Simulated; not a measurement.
# Charge state +1 of V_S-H in ZnS (F-43m)

Aim: the structure, spin and electronic states of V_S-H in ZnS (F-43m) with charge +1. The model is a cell of 54 host atoms with 1 S taken out and 1 H put in.

Main program and level: unnamed code; plane-wave PAW DFT, r2SCAN; relaxation and single points of a defect supercell at fixed charge in a uniform background.

**1. The starting structure**

The cell holds 54 atoms: 27 Zn, 26 S and 1 H. Cell: a = 11.435 Å, b = 11.435 Å, c = 11.435 Å, α = 60.0°, β = 60.0°, γ = 60.0°. It derives from ZnS (space group F-43m). Nearest the centre at fractional (0.250, 0.583, 0.583): H54 at 0.63 Å, Zn34 at 2.33 Å, Zn16 at 2.33 Å, Zn32 at 2.33 Å, Zn28 at 2.33 Å, S15 at 3.81 Å, S11 at 3.81 Å, S51 at 3.81 Å. The cell carries charge +1.

As a file:

```xyz
54
Lattice="0.0000 8.0855 8.0855 8.0855 0.0000 8.0855 8.0855 8.0855 0.0000" Properties=species:S:1:pos:R:3 pbc="T T T"
Zn    0.0000    0.0000    0.0000
S     4.0427    4.0427    4.0427
Zn    2.6952    2.6952    0.0000
S     6.7379    6.7379    4.0427
Zn    5.3903    5.3903    0.0000
S     9.4331    9.4331    4.0427
Zn    2.6952    0.0000    2.6952
S     6.7379    4.0427    6.7379
Zn    5.3903    2.6952    2.6952
Zn    8.0855    5.3903    2.6952
S    12.1282    9.4331    6.7379
Zn    5.3903    0.0000    5.3903
S     9.4331    4.0427    9.4331
Zn    8.0855    2.6952    5.3903
S    12.1282    6.7379    9.4331
Zn   10.7806    5.3903    5.3903
S    14.8234    9.4331    9.4331
Zn    0.0000    2.6952    2.6952
S     4.0427    6.7379    6.7379
Zn    2.6952    5.3903    2.6952
S     6.7379    9.4331    6.7379
Zn    5.3903    8.0855    2.6952
S     9.4331   12.1282    6.7379
Zn    2.6952    2.6952    5.3903
S     6.7379    6.7379    9.4331
Zn    5.3903    5.3903    5.3903
S     9.4331    9.4331    9.4331
Zn    8.0855    8.0855    5.3903
S    12.1282   12.1282    9.4331
Zn    5.3903    2.6952    8.0855
S     9.4331    6.7379   12.1282
Zn    8.0855    5.3903    8.0855
S    12.1282    9.4331   12.1282
Zn   10.7806    8.0855    8.0855
S    14.8234   12.1282   12.1282
Zn    0.0000    5.3903    5.3903
S     4.0427    9.4331    9.4331
Zn    2.6952    8.0855    5.3903
S     6.7379   12.1282    9.4331
Zn    5.3903   10.7806    5.3903
S     9.4331   14.8234    9.4331
Zn    2.6952    5.3903    8.0855
S     6.7379    9.4331   12.1282
Zn    5.3903    8.0855    8.0855
S     9.4331   12.1282   12.1282
Zn    8.0855   10.7806    8.0855
S    12.1282   14.8234   12.1282
Zn    5.3903    5.3903   10.7806
S     9.4331    9.4331   14.8234
Zn    8.0855    8.0855   10.7806
S    12.1282   12.1282   14.8234
Zn   10.7806   10.7806   10.7806
S    14.8234   14.8234   14.8234
H     9.7986    7.1034    7.1034
```

The host's dielectric constants go in as inputs: 6.09 for the electrons alone, 9.21 with the ions, computed on the host (DFPT, PBEsol, on the r2SCAN cell), and a cell off the functional's own equilibrium shifts the ionic part.

The cell's shortest repeat is 11.4 Å.

The run is spin-polarised, with the moment locked to 2 μB.

**2. Geometry, r2SCAN**

Each atom starts 0.05 Å or so off its site in a random direction: a symmetric start keeps its symmetry, and would miss off-centre moves and Jahn–Teller distortions. Forces are taken at one point at (¼, ¼, ¼). The cell holds 1 electron fewer than the neutral one, with a uniform background that keeps it neutral on the whole. The moment is locked at 2 μB to get this spin state; other moments, where tried, are runs of their own.

Input file qp1_M2.relax/input.yaml:

```yaml
crystal:
  lattice:
    - [0.0, 2.69516123, 2.69516123]
    - [2.69516123, 0.0, 2.69516123]
    - [2.69516123, 2.69516123, 0.0]
  atoms:
    - { symbol: Zn, position: [0.0, 0.0, 0.0] }
    - { symbol: S, position: [0.75, 0.75, 0.75] }
  supercell: [3, 3, 3]
  defects:
    - { vacancy: 9 }
    - { interstitial: { symbol: H, position: [0.272605, 0.605938, 0.605938] } }
total_charge: 1
basis:
  ecutwfc: 500
  xc_grid: 2
hamiltonian:
  xc: r2scan
  pseudopotentials: { kind: paw, paw: { folder: soft_1 } }
kpoints:
  mp_grid: { grid: [1, 1, 1], shift: [0.25, 0.25, 0.25] }
magnetization:
  spin_polarized: true
  initial_magnetization: 2
  spin_locking: { lock_magnetization: hard }
scf:
  occupations: { method: fixed }
  max_iter: 100
output:
  forces: true
  charged_corrections:
    epsilon: 6.09
    static_epsilon: 9.21
    defect_position: [0.25, 0.583333, 0.583333]
relax:
  f_tol: 0.02
  max_steps: 80
  random_displacement: { amplitude: 0.05, seed: 9911 }
checkpoint:
  write: "../qp1_M2.relax.run"
  compress: false
  write_wavefunctions: true
  write_every: 100000
```

Started as:

```sh
> dft run input.yaml --threads 4 --pin off --max-ram 15073MiB --backend cpu --events-out ev --progress --plain --runs-dir out
```

Numbers of over 12 decimals in the logs are rounded to 6 here.

What it wrote:

```text
[... repeated set-up lines and file paths are left out, and long positions are rounded to six places ...]
Warning: This run holds its total moment fixed (magnetization.spin_locking.lock_magnetization: hard) and mixes its density by anderson or broyden (scf.mixing.algorithm, typed or taken by auto). [...]
Engine: dft, aarch64-unknown-linux-gnu
Pseudopotentials: kind: paw
Pseudopotential: Zn, paw, valence charge 12, recommended cutoff 500 eV (meta_gga), soft_1/Zn.paw
Pseudopotential: S, paw, valence charge 6, recommended cutoff 500 eV (meta_gga), soft_1/S.paw
Pseudopotential: H, paw, valence charge 1, recommended cutoff 500 eV (meta_gga), soft_1/H.paw
Functional definition: r2SCAN
  parameter k0 = 0.174
  parameter k1 = 0.065
  parameter a1 = 4.9479
  exchange = r2scan_x(k0 = k0, k1 = k1, a1 = a1)
  correlation = r2scan_c
Crystal: 54 atoms, lattice volume = 1057.178 Å³
Basis set: ecut = 500 eV, 26813 PW (Γ), exchange–correlation on 180×180×180 points (8 copies of the dense FFT grid, shifted against one another)
Bands: 295, of which v1, the nominal top of the filled ones, is band 240 counted from 1 (239 counted from 0)
Symmetry: 1 space group operations
k-points: 1
Non-local potential: Zn, projectors of the file, l = 0: 2, l = 1: 2, l = 2: 3, l = 3: 1
Non-local potential: S, projectors of the file, l = 0: 2, l = 1: 2, l = 2: 1
Non-local potential: H, projectors of the file, l = 0: 2, l = 1: 1
PAW form: soft (Blöchl's): semilocal exchange-correlation on the pseudo side does not see the compensation charge
PAW frozen core: Zn, regenerated for the run's functional (the file was generated under x = pbe(κ = 0.804, μ = 0.219515), c = pbe(β = 0.066725))
PAW frozen core: S, regenerated for the run's functional (the file was generated under x = pbe(κ = 0.804, μ = 0.219515), c = pbe(β = 0.066725))
PAW one-centre angular grid: Zn, 590 points (default); XC on 160 Gauss nodes
PAW one-centre angular grid: S, 302 points (default); XC on 160 Gauss nodes
PAW one-centre angular grid: H, 302 points (default); XC on 160 Gauss nodes
Initial density: superposition of atomic densities (chi_scale 0.1, normalization cell, long waves kept (reshape's long-wave potential 0.16 eV rms))
Starting moments: Σ|m| = 2 μB on 54 of 54 sites
Initial wavefunctions: pseudopotential atomic-orbital guess
Functional: x = r2scan, c = r2scan; τ floored in thin density (d = 2e-4 eV/Å³)
SCF iter   1: F=—  HF=-113414.393581 eV  |F-HF|=—  |Δ(HF+E_count)|=         —  Δρ=3.21e-2 (↑2.87e-2 ↓3.21e-2)  dr2=2.18e1  dr2_τ=9.15e-2  dr2_m=7.25e-2  M=2.000 μB ∫|m|=2.020 μB  β_m=1.20  ethr=3.10e-3  ⟨swp⟩=5.0  Hψ=2152  notcnv=0  defer=102
preconditioner: auto → Resta (q_TF=auto, 2.392 Å⁻¹)  ε∞=5.4  [insulator: Δε(μ)=0.032 eV  Ē_g=11.940 eV  n_scr=258 (ndim 8)  ℏωp=25.0 eV  f_vac=0.001  ε∞_Penn≈5.4]
spin=Collinear: Resta preconditioning applied to the charge; magnetization (m = ρ↑ − ρ↓) channel mixes plain (no charge-response kernel on spin).
SCF iter   2: F=—  HF=-113411.568314 eV  |F-HF|=—  |Δ(HF+E_count)|=    2.83e0  Δρ=1.70e-2 (↑1.70e-2 ↓1.64e-2)  dr2=8.00e0  dr2_τ=1.44e-2  dr2_m=3.03e-3  M=2.000 μB ∫|m|=2.196 μB  β_m=1.20  ethr=3.10e-3  ⟨swp⟩=2.5  Hψ=1078  notcnv=0  defer=105  κ⁻¹=1.0e0(r=1)
SCF iter   3: F=—  HF=-113411.051543 eV  |F-HF|=—  |Δ(HF+E_count)|=   5.17e-1  Δρ=6.05e-3 (↑5.91e-3 ↓6.05e-3)  dr2=1.49e0  dr2_τ=3.28e-3  dr2_m=5.30e-3  M=2.000 μB ∫|m|=2.250 μB  β_m=1.20  ethr=1.67e-3  ⟨swp⟩=3.5  Hψ=1000  notcnv=0  defer=105  κ⁻¹=3.4e-2(r=2)
SCF iter   4: F=—  HF=-113410.991543 eV  |F-HF|=—  |Δ(HF+E_count)|=   6.00e-2  Δρ=2.66e-3 (↑2.16e-3 ↓2.66e-3)  dr2=1.84e-1  dr2_τ=9.57e-4  dr2_m=5.94e-3  M=2.000 μB ∫|m|=2.197 μB  β_m=1.20  ethr=3.10e-4  ⟨swp⟩=3.0  Hψ=1001  notcnv=0  defer=106  κ⁻¹=1.4e-2(r=3)
SCF iter   5: F=—  HF=-113411.077146 eV  |F-HF|=—  |Δ(HF+E_count)|=   8.56e-2  Δρ=1.77e-3 (↑1.77e-3 ↓1.72e-3)  dr2=7.71e-2  dr2_τ=4.12e-4  dr2_m=1.18e-4  M=2.000 μB ∫|m|=2.191 μB  β_m=1.20  ethr=3.82e-5  ⟨swp⟩=3.0  Hψ=1145  notcnv=0  defer=106  κ⁻¹=1.6e-3(r=4)
SCF iter   6: F=—  HF=-113411.081746 eV  |F-HF|=—  |Δ(HF+E_count)|=   4.60e-3  Δρ=5.32e-4 (↑4.64e-4 ↓5.32e-4)  dr2=8.89e-3  dr2_τ=4.43e-5  dr2_m=1.19e-4  M=2.000 μB ∫|m|=2.198 μB  β_m=1.20  ethr=1.61e-5  ⟨swp⟩=2.0  Hψ=598  notcnv=0  defer=106  κ⁻¹=5.1e-4(r=5)
SCF iter   7: F=—  HF=-113411.080509 eV  |F-HF|=—  |Δ(HF+E_count)|=   1.24e-3  Δρ=2.63e-4 (↑2.63e-4 ↓2.63e-4)  dr2=2.12e-3  dr2_τ=1.21e-5  dr2_m=8.94e-6  M=2.000 μB ∫|m|=2.198 μB  β_m=1.20  ethr=1.85e-6  ⟨swp⟩=2.0  Hψ=610  notcnv=0  defer=106  κ⁻¹=6.0e-5(r=6)
SCF iter   8: F=—  HF=-113411.083759 eV  |F-HF|=—  |Δ(HF+E_count)|=   3.25e-3  Δρ=1.71e-4 (↑1.44e-4 ↓1.71e-4)  dr2=6.73e-4  dr2_τ=2.46e-6  dr2_m=1.09e-5  M=2.000 μB ∫|m|=2.197 μB  β_m=1.20  ethr=4.42e-7  ⟨swp⟩=2.0  Hψ=924  notcnv=0  defer=106  κ⁻¹=1.4e-5(r=7)
SCF iter   9: F=—  HF=-113411.084603 eV  |F-HF|=—  |Δ(HF+E_count)|=   8.43e-4  Δρ=1.38e-4 (↑1.31e-4 ↓1.38e-4)  dr2=5.00e-4  dr2_τ=1.18e-6  dr2_m=3.46e-6  M=2.000 μB ∫|m|=2.198 μB  β_m=1.20  ethr=1.40e-7  ⟨swp⟩=2.0  Hψ=925  notcnv=0  defer=106  κ⁻¹=6.0e-6(r=8)
SCF iter  10: F=—  HF=-113411.084668 eV  |F-HF|=—  |Δ(HF+E_count)|=   6.54e-5  Δρ=6.38e-5 (↑6.17e-5 ↓6.38e-5)  dr2=1.37e-4  dr2_τ=3.01e-7  dr2_m=5.30e-7  M=2.000 μB ∫|m|=2.198 μB  β_m=1.20  ethr=1.04e-7  ⟨swp⟩=2.0  Hψ=785  notcnv=0  defer=106  κ⁻¹=4.1e-6(r=8)
SCF iter  11: F=—  HF=-113411.084602 eV  |F-HF|=—  |Δ(HF+E_count)|=   6.60e-5  Δρ=2.73e-5 (↑2.73e-5 ↓2.44e-5)  dr2=1.51e-5  dr2_τ=1.24e-7  dr2_m=2.86e-6  M=2.000 μB ∫|m|=2.197 μB  β_m=1.20  ethr=2.85e-8  ⟨swp⟩=2.0  Hψ=783  notcnv=0  defer=106  κ⁻¹=1.0e-5(r=8)
SCF iter  12: F=—  HF=-113411.084623 eV  |F-HF|=—  |Δ(HF+E_count)|=   2.14e-5  Δρ=3.76e-5 (↑1.32e-5 ↓3.76e-5)  dr2=1.86e-5  dr2_τ=7.47e-8  dr2_m=2.68e-6  M=2.000 μB ∫|m|=2.197 μB  β_m=1.20  ethr=2.08e-9  ⟨swp⟩=4.0  Hψ=2038  notcnv=0  κ⁻¹=2.5e-5(r=8)
SCF iter  13: F=—  HF=-113411.084624 eV  |F-HF|=—  |Δ(HF+E_count)|=   6.32e-7  Δρ=3.54e-5 (↑1.31e-5 ↓3.54e-5)  dr2=1.75e-5  dr2_τ=6.22e-8  dr2_m=2.16e-6  M=2.000 μB ∫|m|=2.197 μB  β_m=1.20  ethr=3.14e-9  ⟨swp⟩=1.0  Hψ=490  notcnv=0  defer=106  κ⁻¹=1.6e-6(r=8)
SCF iter  14: F=—  HF=-113411.084635 eV  |F-HF|=—  |Δ(HF+E_count)|=   1.07e-5  Δρ=1.28e-5 (↑1.04e-5 ↓1.28e-5)  dr2=5.28e-6  dr2_τ=1.51e-8  dr2_m=1.35e-7  M=2.000 μB ∫|m|=2.197 μB  β_m=1.20  ethr=2.08e-9  ⟨swp⟩=2.5  Hψ=2043  notcnv=0  κ⁻¹=1.2e-5(r=8)
SCF iter  15: F=—  HF=-113411.084636 eV  |F-HF|=—  |Δ(HF+E_count)|=   1.04e-6  Δρ=6.07e-6 (↑6.07e-6 ↓4.70e-6)  dr2=5.70e-7  dr2_τ=5.72e-9  dr2_m=7.76e-8  M=2.000 μB ∫|m|=2.197 μB  β_m=1.20  ethr=1.10e-9  ⟨swp⟩=4.0  Hψ=1804  notcnv=0  κ⁻¹=3.5e-5(r=8)
[...]
SCF iter   5: F=—  HF=-113411.909539 eV  |F-HF|=—  |Δ(HF+E_count)|=   3.17e-7  Δρ=6.81e-6 (↑6.81e-6 ↓5.99e-6)  dr2=2.55e-6  dr2_τ=4.56e-9  dr2_m=3.59e-8  M=2.000 μB ∫|m|=2.222 μB  β_m=1.20  ethr=1.30e-9  ⟨swp⟩=2.0  Hψ=883  notcnv=0  defer=102  κ⁻¹=1.2e-3(r=4)
SCF iter   6: F=—  HF=-113411.909539 eV  |F-HF|=—  |Δ(HF+E_count)|=   4.26e-7  Δρ=6.02e-6 (↑3.34e-6 ↓6.02e-6)  dr2=9.35e-7  dr2_τ=1.76e-9  dr2_m=2.94e-8  M=2.000 μB ∫|m|=2.222 μB  β_m=1.20  ethr=5.31e-10  ⟨swp⟩=2.5  Hψ=943  notcnv=0  defer=102  κ⁻¹=1.8e-4(r=5)
SCF iter   7: F=—  HF=-113411.909539 eV  |F-HF|=—  |Δ(HF+E_count)|=   4.21e-8  Δρ=4.15e-6 (↑3.24e-6 ↓4.15e-6)  dr2=5.98e-7  dr2_τ=9.09e-10  dr2_m=4.62e-9  M=2.000 μB ∫|m|=2.222 μB  β_m=1.20  ethr=1.95e-10  ⟨swp⟩=2.0  Hψ=936  notcnv=0  defer=102  κ⁻¹=1.1e-4(r=6)
SCF iter   8: F=—  HF=-113411.909539 eV  |F-HF|=—  |Δ(HF+E_count)|=   1.76e-7  Δρ=2.22e-6 (↑1.66e-6 ↓2.22e-6)  dr2=6.95e-8  dr2_τ=7.75e-10  dr2_m=2.75e-8  M=2.000 μB ∫|m|=2.222 μB  β_m=1.20  ethr=2.08e-11  ⟨swp⟩=3.0  Hψ=2187  notcnv=0  κ⁻¹=2.7e-5(r=7)
SCF iter   9: F=—  HF=-113411.909539 eV  |F-HF|=—  |Δ(HF+E_count)|=   1.15e-7  Δρ=1.96e-6 (↑5.49e-7 ↓1.96e-6)  dr2=3.62e-8  dr2_τ=2.48e-10  dr2_m=1.06e-8  M=2.000 μB ∫|m|=2.222 μB  β_m=1.20  ethr=1.45e-11  ⟨swp⟩=4.0  Hψ=2007  notcnv=0  κ⁻¹=1.1e-5(r=8)
SCF iter  10: F=—  HF=-113411.909539 eV  |F-HF|=—  |Δ(HF+E_count)|=   2.84e-8  Δρ=1.03e-6 (↑4.13e-7 ↓1.03e-6)  dr2=1.48e-8  dr2_τ=6.40e-11  dr2_m=2.16e-9  M=2.000 μB ∫|m|=2.222 μB  β_m=1.20  ethr=7.54e-12  ⟨swp⟩=3.5  Hψ=1636  notcnv=0  κ⁻¹=1.5e-5(r=8)
SCF iter  11: F=-113411.909539 eV  HF=-113411.909539 eV  |F-HF|=7.86e-10  |Δ(HF+E_count)|=   9.24e-9  Δρ=3.18e-7 (↑2.76e-7 ↓3.18e-7)  dr2=3.60e-9  dr2_τ=1.40e-11  dr2_m=8.89e-11  M=2.000 μB ∫|m|=2.222 μB  ethr=3.09e-12  ⟨swp⟩=3.0  Hψ=1558  notcnv=0
SCF 13 converged in 11 iterations: F = -113411.909539 eV  dr2 = 3.60e-9
relax step  13: F+E_penalty+E_count = -113411.90953936 eV  Δ(F+E_penalty+E_count) = -4.295e-4 eV  max|allowed force component| = 5.512e-3 eV/Å  Δτ_max = 0.0046 Å  (11 SCF iters, accepted)
NSCF: frozen V_eff on 1 k-points
the band table was solved once a step of the walk had ended and its energy, with any forces and stress, was formed, with the checks that follow a solve (2637 applications of the Hamiltonian). They found nothing against the state; [...]
iter 1 solved again at ethr=1.00e-12 eV; its pass at ethr=3.10e-3 eV (dr2=3.61e-9 eV) is discarded
SCF iter   1: F=—  HF=-113411.909539 eV  |F-HF|=—  |Δ(HF+E_count)|=         —  Δρ=3.18e-7 (↑2.75e-7 ↓3.18e-7)  dr2=3.60e-9  dr2_τ=1.39e-11  dr2_m=9.16e-11  M=2.000 μB ∫|m|=2.222 μB  β_m=1.20  ethr=1.00e-12  ⟨swp⟩=2.0  Hψ=2120  notcnv=0
SCF iter   2: F=-113411.909539 eV  HF=-113411.909539 eV  |F-HF|=6.84e-10  |Δ(HF+E_count)|=  3.78e-10  Δρ=2.62e-7 (↑2.20e-7 ↓2.62e-7)  dr2=2.55e-9  dr2_τ=6.15e-12  dr2_m=2.19e-11  M=2.000 μB ∫|m|=2.222 μB  ethr=1.00e-12  ⟨swp⟩=2.0  Hψ=1078  notcnv=0
SCF 14 converged in 2 iterations: F = -113411.909539 eV  dr2 = 2.55e-9
NSCF: frozen V_eff on 1 k-points
the band table was solved once a step of the walk had ended and its energy, with any forces and stress, was formed, with the checks that follow a solve (1799 applications of the Hamiltonian). They found nothing against the state; [...]
SCF converged after 2 iterations
Stability not checked: this state was not tested for a lower state beside it, because the mixer in use, unlike msr1, does not test its closes by its own steps (another_mixer; see scf.mixing.algorithm and scf.lower_state_search)
Magnetization: 2.0000 μB (241.0000 up, 239.0000 down)
Absolute magnetization: 2.2382 μB (∫|ρ↑−ρ↓|, with the PAW one-centre terms)
Spin contamination: 0.0055 ħ² per cell (⟨S²⟩ above its minimum at these occupations)
Per-site moments (μB) at R_I (Å): [(0.0059421, 0.958586), (0.026968, 0.960159), (0.00400253, 0.959647), [... 51 left out ...]
Free energy (F): -113411.909539 eV
Harris-Foulkes:  -113411.909539 eV  (|F-HF|=6.84e-10)
Internal energy: -113411.909539 eV  (E = F + TS)
E sigma→0 (E₀):  -113411.909539 eV
Fermi energy:    6.163724 (↑ 6.987280, ↓ 5.291941) eV
--- Per-component energies (eV) ---
  E_band       = -121.560548
  E_kinetic    = 6690.215518
  E_local      = -61393.359266  (includes V_loc(G=0)·N_el)
  E_nonlocal   = 23200.735313
  E_hartree    = 23467.131478
  E_xc         = -4066.563429
  E_vxc        = -3695.236412  (∫ρ·V_xc dr)
  E_paw        = -67780.209690  (= ΣΔE_a)
  E_vpaw       = -12037.621265  (= ΣTr[D̂ρ^β])
  E_aug_tail   = 0.001827  (compensation charges beyond the density's cutoff)
  E_vtau       = 179.440778  (kinetic-family band-sum trace: ∫τ·v_τ [+ j·A + Jᵃ·Aᵃ] dr)
  E_ewald      = -33522.076699
  E_core_change = -7.784590  (= ΣΔE_core)
  E_smearing   = -0.000000  (= −TS)
  E_closure    = -0.000000  (closes the sum)
  E_deformation_potential = 11.725829  (in the stress; not in F)
  Σ components = -113411.909539   (vs F -113411.909539, Δ=0.00e0)
--- Forces (eV/Å), atoms counted from 1 ---
  atom   1  Zn     0.00017442    -0.00011080     0.00010103
  atom   2  S      0.00068090    -0.00303317     0.00100602
  [... 8 atoms left out ...]
  atom  11  S      0.00153822    -0.00111313     0.00020535
  [... 3 atoms left out ...]
  atom  15  S      0.00198017    -0.00109711    -0.00370249
  atom  16  Zn     0.00203283     0.00096174    -0.00227242
  [... 10 atoms left out ...]
  atom  27  S     -0.00239542     0.00077746    -0.00041542
  atom  28  Zn     0.00127260    -0.00187873    -0.00058969
  [... 3 atoms left out ...]
  atom  32  Zn    -0.00551219    -0.00293268     0.00531606
  [... 1 atom left out ...]
  atom  34  Zn     0.00279640     0.00246460     0.00459409
  [... 12 atoms left out ...]
  atom  47  S      0.00070188    -0.00435080     0.00251334
  [... 3 atoms left out ...]
  atom  51  S     -0.00231405     0.00101652    -0.00046532
  [... 2 atoms left out ...]
  atom  54  H      0.00139532    -0.00087021    -0.00334070
  max |Σ_I F_I| component: 7.93e-4 eV/Å
--- Charged-cell corrections in eV (Makov–Payne, q = +1.000 e, ε = 9.210) ---
  F (periodic)     = -113411.909539  (uncorrected; the corrections below are reported, never added to it)
  E_corr1          = +0.221642  (monopole, q²α_M/2εL)
  F Makov-Payne    = -113411.687897  (F + E_corr1; no measured alignment; for a localised charge, not one spread in a band: unchecked)
  no potential alignment in this run, which stands beside a crystal: run the host's input off dft write-host-input, and read the two finished runs by dft place-levels (neither reads a slab, a wire or a sheet, whose cell leaves a vacuum)
--- Band table (eV) ---
  k-point 0 ↑: bands = ["-8.2299", "-7.8532", "-7.6774", "-7.6577", [... 287 left out ...] "12.7051", "12.7797", "12.7845", "12.7987"]
  k-point 0 ↓: bands = ["-8.1815", "-7.8033", "-7.6229", "-7.6074", [... 287 left out ...] "12.7507", "12.8071", "12.8140", "12.8399"]
--- Relaxed structure (13 steps of the walk, 13 accepted, 0 SCFs on fresh bases) ---
  F+E_penalty+E_count = -113411.90953936 eV   max|allowed force component| = 5.512e-3 eV/Å
  atoms:
    - { symbol: Zn, position: [-0.001260, -0.001494, 0.001374] }
    - { symbol: S, position: [0.249209, 0.256592, 0.248001] }
    [... 8 atoms left out ...]
    - { symbol: S, position: [0.254361, 0.588135, 0.902431] }
    [... 3 atoms left out ...]
    - { symbol: S, position: [0.248387, 0.922247, 0.581712] }
    - { symbol: Zn, position: [0.009736, 0.641285, 0.673080] }
    [... 10 atoms left out ...]
    - { symbol: S, position: [0.588460, 0.582157, 0.581788] }
    - { symbol: Zn, position: [0.307766, 0.343110, 0.673201] }
    [... 3 atoms left out ...]
    - { symbol: Zn, position: [0.336956, 0.670797, 0.352679] }
    [... 1 atom left out ...]
    - { symbol: Zn, position: [0.340928, 0.674707, 0.642958] }
    [... 12 atoms left out ...]
    - { symbol: S, position: [0.915507, 0.579166, 0.922187] }
    [... 3 atoms left out ...]
    - { symbol: S, position: [0.921505, 0.900716, 0.589605] }
    [... 2 atoms left out ...]
    - { symbol: H, position: [0.312689, 0.646202, 0.526645] }
```

The job ended after 16 min (4 threads of Arm Neoverse V2, shared host; peak memory 4.9 GiB).

Relaxation path:

```csv
step,energy less that of the first step (eV),largest force component (eV/Å)
1,0.0000,0.7061
2,-0.4809,0.4041
3,-0.6301,0.1005
4,-0.6424,0.0642
5,-0.6488,0.0384
6,-0.6720,0.1437
7,-0.7262,0.1602
8,-0.7705,0.1176
9,-0.7948,0.2160
10,-0.8181,0.0693
11,-0.8232,0.0373
12,-0.8245,0.0244
13,-0.8249,0.0055
```

The atoms that moved most (Å, from the sites as typed, ahead of the random displacement, the mean shift of all atoms taken out):

```csv
atom,dx,dy,dz,length
H54,-0.317,-0.315,0.652,0.790
Zn32,0.188,0.188,0.065,0.274
Zn16,-0.155,0.133,-0.125,0.239
Zn28,0.130,-0.152,-0.126,0.236
Zn34,-0.128,-0.128,0.128,0.222
S8,0.111,0.110,0.074,0.173
S51,-0.080,0.092,-0.088,0.150
S21,0.091,-0.080,-0.088,0.150
```

The largest force component ends at 0.0055 eV/Å, within the tolerance of 0.02 eV/Å. The energy fell by 0.82 eV, counted from the randomly displaced start.

The atoms nearest to the centre after the run:

```csv
atom,distance (Å)
H54,1.018
Zn32,2.163
Zn28,2.254
Zn16,2.254
Zn34,2.268
S8,3.656
S21,3.689
S51,3.694
S11,3.702
```

Neighbours of the added atoms: H54: Zn34 1.72, Zn32 1.75, Zn16 3.02 Å.

[end of part 1 of 2]

[Logs are printed without paths, hosts, clocks, repeated set-up lines and the standing remarks that a program may print on its own settings, such as how far it seeks lower states.]

[Hosts, paths, dates, database ids (printed as entryN), source tags and the programs' standing remarks are cut or masked in the printed files.]

[A defect's name tells the site on which it was built; relaxed atoms can leave that site.]

[For some hosts the program warned that the k-mesh of the response run may be too coarse for force constants and the static dielectric constant; such warnings are not shown here.]
